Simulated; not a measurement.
## Amorphous carbon (160 atoms): a reference run and its variants

Density of this cell: 2.49 g/cm³. The cell holds 160 atoms: 160 C. Cell: a = 10.861 Å, b = 10.861 Å, c = 10.861 Å, α = 90.0°, β = 90.0°, γ = 90.0°. 160 atoms (160 C) placed at random at 2.49 g/cm³, melted at 5500 K for 10 ps at fixed volume with the LCBOP (Los and Fasolino, Phys. Rev. B 68, 024107 (2003)). Quenched from 5500 K to 700 K at 500 K/ps and fixed volume, held 5 ps.

Geometry: as in the input.

Reference run: Kohn-Sham DFT, PBE, PAW (set soft_2), plane waves, cutoff 420 eV, Γ point, gaussian smearing of 0.05 eV.

- r.m.s. force component: 1.702 eV/Å
- pressure: 0.6149 GPa
- spacing of highest filled and lowest empty level: 0.0311 eV
- SCF cycles: 11
- time: 15 s on 4 threads of AMD EPYC 9R45, shared host

**Question.** The same geometry is run again with each of these changes. How far do the results move, and how long does each run take?
- support functions low
- cutoff 250 eV
- dispersion D3(BJ)
- k-mesh 2×2×2
- functional BLYP
- functional PBEsol
- accuracy high
- cutoff 350 eV

Each row is set against the plane-wave reference (Kohn-Sham DFT, PBE, PAW (set soft_2), plane waves; r.m.s. force component 1.70 eV/Å). Energies are set beside the reference only for runs with its functional, potentials and electron count. The program adds a Pulay correction for the finite basis to its stress, so pressure follows the cutoff otherwise than in a code without one. Times are for 4 threads of AMD EPYC 9R45, shared host. The reference's time includes grids, which some other runs skip.

```tsv
run	Δ force, r.m.s. (meV/Å)	share of r.m.s. force (%)	Δ energy (meV/atom)	Δ pressure (GPa)	cycles	time	host memory (GiB)
reference	-	-	-	-	11	15 s	2.0
support functions low	1.27	0.0745	-3.44	-0.0378	14	76 s	2.6
cutoff 250 eV	182	10.7	476	9.08	11	7.2 s	1.2
dispersion D3(BJ)	55.5	3.26	-	-0.997	11	13 s	2.0
k-mesh 2×2×2	118	6.92	0.0698	-0.0415	10	2.3 min	6.1
functional BLYP	72.3	4.24	-	4.48	11	13 s	2.0
functional PBEsol	30.2	1.78	-	-4.02	10	12 s	2.0
accuracy high	0.006	3.0e-4	0	0	13	14 s	2.2
cutoff 350 eV	13.8	0.813	26.3	-0.023	11	11 s	1.7
```

Among the changes of functional, dispersion, potentials or spin set against this reference, functional BLYP moves the forces most, by 72 meV/Å r.m.s. (4.2 %). Among numerical settings the force difference runs from 0.006 meV/Å (accuracy high) to 182 meV/Å (cutoff 250 eV). The tighter setting k-mesh 2×2×2 moves forces by 6.9 %, so the reference isn't converged in that respect. At 160 atoms the run with support functions low takes roughly 4.9 times the time of plane waves (whose run also made extra analyses, so the like-for-like ratio is larger), in 14 SCF cycles against 11. Differences between support functions and plane waves include what basis error the plane-wave run still has. 

[Logs are printed without paths, hosts, clocks, repeated set-up lines and the standing remarks that a program may print on its own settings, such as how far it seeks lower states.]

[Hosts, paths, dates, database ids (printed as entryN), source tags and the programs' standing remarks are cut or masked in the printed files.]
